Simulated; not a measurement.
# KRhF6: parallel and opposed starts, part 2 of 2

A self-consistent run ends on one state, which hangs on the start. Several orders of KRhF6 are therefore started and their energies compared.

Plane-wave spin-polarised DFT; first run at LDA with U = 2 eV on Rh d; each input names its own settings.

So far, largest site moment (μB): step 2 (run 1 (ferro +)) 0.892; step 3 (order 2, typed as antiferro q=(1/2,1/2,1/2) +−) 0.884.

**4. Order 3, typed as antiferro q=(0,1/2,1/2) +−**

Level of this step: LDA with U = 2 eV on Rh d; plane-wave spin-polarised DFT, collinear, default PAW files, self-consistent single point.

The density is converged from the given moments; the state reached depends on that start.

The shells start from the occupation matrices of the lowest run so far, in the hope that the orders share one orbital state.

The cell is doubled to 16 atoms to hold this order.

This run holds the same structure in another cell (a 9.782 → 4.891 Å, b 6.407 → 9.782 Å, α 70.5 → 49.1°, β 49.1 → 102.5°, γ 49.1 → 98.2°).

File input.yaml:

```yaml
crystal:
  lattice:
    - [3.6957017136, 2.1337143792, 2.3893813059]
    - [-7.3914034272, 4.2674287584, 4.7787626118]
    - [-3.6957017136, -2.1337143792, 4.7787626118]
  atoms:
    - { symbol: K, position: [0.5, 0.0, 0.5] }
    - { symbol: K, position: [0.5, 0.5, 0.5] }
    - { symbol: Rh, position: [0.0, 0.0, 0.0], spin: 1.0 }
    - { symbol: Rh, position: [0.0, 0.5, 0.0], spin: -1.0 }
    - { symbol: F, position: [0.31686024, 0.648651045, 0.92108074] }
    - { symbol: F, position: [0.31686024, 0.148651045, 0.92108074] }
    - { symbol: F, position: [0.21838283, 0.30211025, 0.31686024] }
    - { symbol: F, position: [0.21838283, 0.80211025, 0.31686024] }
    - { symbol: F, position: [0.92108074, 0.049238705, 0.21838283] }
    - { symbol: F, position: [0.92108074, 0.549238705, 0.21838283] }
    - { symbol: F, position: [0.68313976, 0.351348955, 0.07891926] }
    - { symbol: F, position: [0.68313976, 0.851348955, 0.07891926] }
    - { symbol: F, position: [0.78161717, 0.69788975, 0.68313976] }
    - { symbol: F, position: [0.78161717, 0.19788975, 0.68313976] }
    - { symbol: F, position: [0.07891926, 0.950761295, 0.78161717] }
    - { symbol: F, position: [0.07891926, 0.450761295, 0.78161717] }
magnetization:
  spin_polarized: true
kpoints:
  mp_grid: { grid: [6, 3, 6] }
hamiltonian:
  xc: lda
  hubbard:
    occupation_matrices:
      a1_more:
        matrix:
          - [0.9905, 0.0, 0.0, 0.0, 0.0]
          - [0.0, 0.64, 0.0, -0.1563, -0.1794]
          - [0.0, 0.0, 0.64, -0.1794, 0.1563]
          - [0.0, -0.1563, -0.1794, 0.8268, 0.0]
          - [0.0, -0.1794, 0.1563, 0.0, 0.8268]
      a1_less:
        matrix:
          - [0.8382, 0.0, 0.0, 0.0, 0.0]
          - [0.0, 0.4848, 0.0, -0.0368, -0.0374]
          - [0.0, 0.0, 0.4848, -0.0374, 0.0368]
          - [0.0, -0.0368, -0.0374, 0.5347, 0.0]
          - [0.0, -0.0374, 0.0368, 0.0, 0.5347]
    sites:
      - { site: 2, l: d, u_eff: 2.0, starting_ns: [{ spin: up, occupation_matrix: a1_more }, { spin: down, occupation_matrix: a1_less }] }
      - { site: 3, l: d, u_eff: 2.0, starting_ns: [{ spin: up, occupation_matrix: a1_less }, { spin: down, occupation_matrix: a1_more }] }
    projectors: ortho-atomic
scf:
  occupations: { method: fermi_dirac, width: 0.1 }
  lower_state_search: "off"
checkpoint:
  write: ground.run
  compress: false
  write_wavefunctions: false
  write_every: 100000
```

Run with:

```console
> dft run input.yaml --threads 4 --pin off --max-ram 8192MiB --backend cpu --events-out ev --progress --plain --runs-dir out
```

Numbers of over 12 decimals in the logs are rounded to 6 here.

Output:

```text
[...]
Crystal: 16 atoms, lattice volume = 226.100 Å³
Basis set: ecut = 420 eV, 4411 PW (Γ)
Bands: 85, of which v1, the nominal top of the filled ones, is band 68 counted from 1 (67 counted from 0)
Symmetry: 2 space group operations
[...]
k-points: 56 of 108
[...]
Starting moments: Σ|m| = 2 μB on 2 of 16 sites
[...]
Free energy (F): -25067.524594 eV
[...]
Internal energy: -25067.266912 eV  (E = F + TS)
E sigma→0 (E₀):  -25067.395753 eV
Entropy (-TS):   -0.257682 eV (-16.105 meV/atom)
Fermi energy:    2.562422 eV
[...]
--- Specified on-site occupations, and those of the state reported ---
  electrons in the specified blocks: 13.6026 specified, 13.5980 found
[...]
Occupation matrices written to <dir>
[key lines of the parts left out:]
SCF converged after 19 iterations
Magnetization: 0.0000 μB (68.0000 up, 68.0000 down)
```

Elapsed: 18 s, on 4 threads of Intel Xeon Platinum 8488C (Sapphire Rapids), shared host; peak memory 2 GiB.

Site moment by atom:

| atom | site moment (μB) |
| --- | --- |
| K1 | 0.000 |
| K2 | 0.000 |
| Rh3 | 0.886 |
| Rh4 | -0.886 |
| F5 | -0.121 |
| F6 | 0.121 |
| F7 | -0.120 |
| F8 | 0.120 |
| F9 | 0.118 |
| F10 | -0.118 |
| F11 | -0.121 |
| F12 | 0.121 |
| F13 | -0.120 |
| F14 | 0.120 |
| F15 | 0.118 |
| F16 | -0.118 |

The run ends antiferromagnetic, with moments up to 0.886 μB, 0.137 meV an atom above the first run in free energy.

**5. Start 4: antiferro q=(0,0,1/2) +−**

A self-consistent run from these starting moments shows which magnetic state they lead to.

The shells start from the occupation matrices of the lowest run so far, in the hope that the orders share one orbital state.

The cell is doubled to 16 atoms to hold this order.

This run holds the same structure in another cell (b 9.782 → 4.891 Å, c 6.407 → 9.782 Å, α 49.1 → 98.2°, β 102.5 → 98.2°).

input.yaml, the sections that differ from step 4:

```yaml
crystal:
  lattice:
    - [3.6957017136, 2.1337143792, 2.3893813059]
    - [-3.6957017136, 2.1337143792, 2.3893813059]
    - [0.0, -8.5348575168, 4.7787626118]
  atoms:
    - { symbol: K, position: [0.5, 0.5, 0.25] }
    - { symbol: K, position: [0.5, 0.5, 0.75] }
    - { symbol: Rh, position: [0.0, 0.0, 0.0], spin: 1.0 }
    - { symbol: Rh, position: [0.0, 0.0, 0.5], spin: -1.0 }
    - { symbol: F, position: [0.31686024, 0.21838283, 0.46054037] }
    - { symbol: F, position: [0.31686024, 0.21838283, 0.96054037] }
    - { symbol: F, position: [0.21838283, 0.92108074, 0.15843012] }
    - { symbol: F, position: [0.21838283, 0.92108074, 0.65843012] }
    - { symbol: F, position: [0.92108074, 0.31686024, 0.109191415] }
    - { symbol: F, position: [0.92108074, 0.31686024, 0.609191415] }
    - { symbol: F, position: [0.68313976, 0.78161717, 0.03945963] }
    - { symbol: F, position: [0.68313976, 0.78161717, 0.53945963] }
    - { symbol: F, position: [0.78161717, 0.07891926, 0.34156988] }
    - { symbol: F, position: [0.78161717, 0.07891926, 0.84156988] }
    - { symbol: F, position: [0.07891926, 0.68313976, 0.390808585] }
    - { symbol: F, position: [0.07891926, 0.68313976, 0.890808585] }
kpoints:
  mp_grid: { grid: [6, 6, 3] }
# magnetization, hamiltonian, scf, checkpoint: as in step 4
```

Output:

```text
[...]
Crystal: 16 atoms, lattice volume = 226.100 Å³
Basis set: ecut = 420 eV, 4403 PW (Γ)
Bands: 85, of which v1, the nominal top of the filled ones, is band 68 counted from 1 (67 counted from 0)
Symmetry: 2 space group operations
[...]
k-points: 56 of 108
[...]
Starting moments: Σ|m| = 2 μB on 2 of 16 sites
[...]
Free energy (F): -25067.525334 eV
[...]
Internal energy: -25067.262135 eV  (E = F + TS)
E sigma→0 (E₀):  -25067.393734 eV
Entropy (-TS):   -0.263199 eV (-16.450 meV/atom)
Fermi energy:    2.561350 eV
[...]
--- Specified on-site occupations, and those of the state reported ---
  electrons in the specified blocks: 13.6026 specified, 13.6001 found
[...]
Occupation matrices written to <dir>
[key lines of the parts left out:]
SCF converged after 19 iterations
Magnetization: 0.0000 μB (68.0000 up, 68.0000 down)
```

Wall time 18 s (4 threads); peak memory 1.9 GiB.

The run ends antiferromagnetic, with moments up to 0.889 μB, 0.0907 meV an atom above the first run in free energy.

**6. Ranking**

Lowest of the starts tried; no proof of the ground state. Ranking, by row:

| typed order | final state | order kept | energy over the lowest (meV an atom) | energy (meV a magnetic atom) | largest moment (μB) | net moment (μB a cell) | atoms |
| --- | --- | --- | --- | --- | --- | --- | --- |
| ferro + | ferromagnetic | yes | 0 | 0 | 0.892 | 1.996 | 8 |
| antiferro q=(0,0,1/2) +- | antiferromagnetic | yes | 0.091 | 0.725 | 0.889 | 0 | 16 |
| antiferro q=(0,1/2,1/2) +- | antiferromagnetic | yes | 0.137 | 1.095 | 0.886 | 0 | 16 |
| antiferro q=(1/2,1/2,1/2) +- | antiferromagnetic | yes | 0.231 | 1.852 | 0.884 | 0 | 16 |

**7. Against a Heisenberg model**

Couplings from a run on the lowest state (constrained moments), the nearest shells, then any above a tenth of the largest J:

| pair | distance (Å) | mean J (meV) | range within the shell (meV) |
| --- | --- | --- | --- |
| Rh–Rh | 4.89 | 0.241 | 0 |
| Rh–Rh | 6.41 | 0.0171 | 0 |
| Rh–Rh | 7.17 | 0.0296 | 0 |
| Rh–Rh | 7.39 | -0.0300 | 0 |
| Rh–Rh | 8.86 | 0.0031 | 0 |
| Rh–Rh | 9.78 | 0.00342 | 0 |
| Rh–Rh | 10.30 | 8.5e-5 | 0 |

With E = −Σ J e·e over ordered pairs, summed pair by pair out to 10.47 Å, the orders cost (meV a magnetic atom):

| typed order | self-consistent | from the couplings |
| --- | --- | --- |
| ferro + | 0.0 | 0.0 |
| antiferro q=(0,0,1/2) +- | 0.7 | 1.0 |
| antiferro q=(0,1/2,1/2) +- | 1.1 | 1.8 |
| antiferro q=(1/2,1/2,1/2) +- | 1.9 | 3.1 |

**8. Summary of results**

```yaml
lowest_state_found: ferromagnetic (typed ferro +)
largest_site_moment_in_that_state: 0.892 μB
net_moment_a_cell_in_that_state: 2 μB
next_state: antiferromagnetic, 0.725 meV a magnetic atom higher
```

Of the runs that finished, the ferromagnetic state from the start «ferro +» lies lowest, with moments up to 0.892 μB, 0.73 meV a magnetic atom below the next, an antiferromagnetic state. The two lowest states lie so close that the mesh, the functional or spin–orbit coupling could swap them. The moments on Rh change by no more than 1 % between the orders, so they keep their size. The couplings rank the orders as the self-consistent runs do; the largest miss is 1.20 meV, on an order at 1.85 meV. The smearing matters: by the energies extrapolated to zero width, «antiferro q=(1/2,1/2,1/2) +−» would come first. These are free energies at a smearing of 0.1 eV; extrapolated to zero width the step to the next state is -0.450 meV a magnetic atom.

Caveats: Only free energies at a smearing of 0.1 eV are compared; with states at the Fermi level the differences shift at zero width. Only 4 distinct end states were reached, which is no proof of the ground state: further patterns and wavevectors are not in the ranking. The cell is a computed entry of a database, at its computed volume; whether it is the phase that this substance takes at low temperature was not checked, so the results belong to this structure alone. The self-consistent state leaves out spin–orbit coupling, though moments sit on 4d or 5d atoms.

[Logs and program files are shortened in this print: banners, set-up blocks, solver, clock and traceback lines can be left out without a mark of their own.]

[Logs are printed without paths, hosts, clocks, repeated set-up lines and the standing remarks that a program may print on its own settings, such as how far it seeks lower states.]

[Hosts, paths, dates, database ids (printed as entryN), source tags and the programs' standing remarks are cut or masked in the printed files.]

[Where a cell is said to come from a database of computed structures, the database is the Materials Project.]
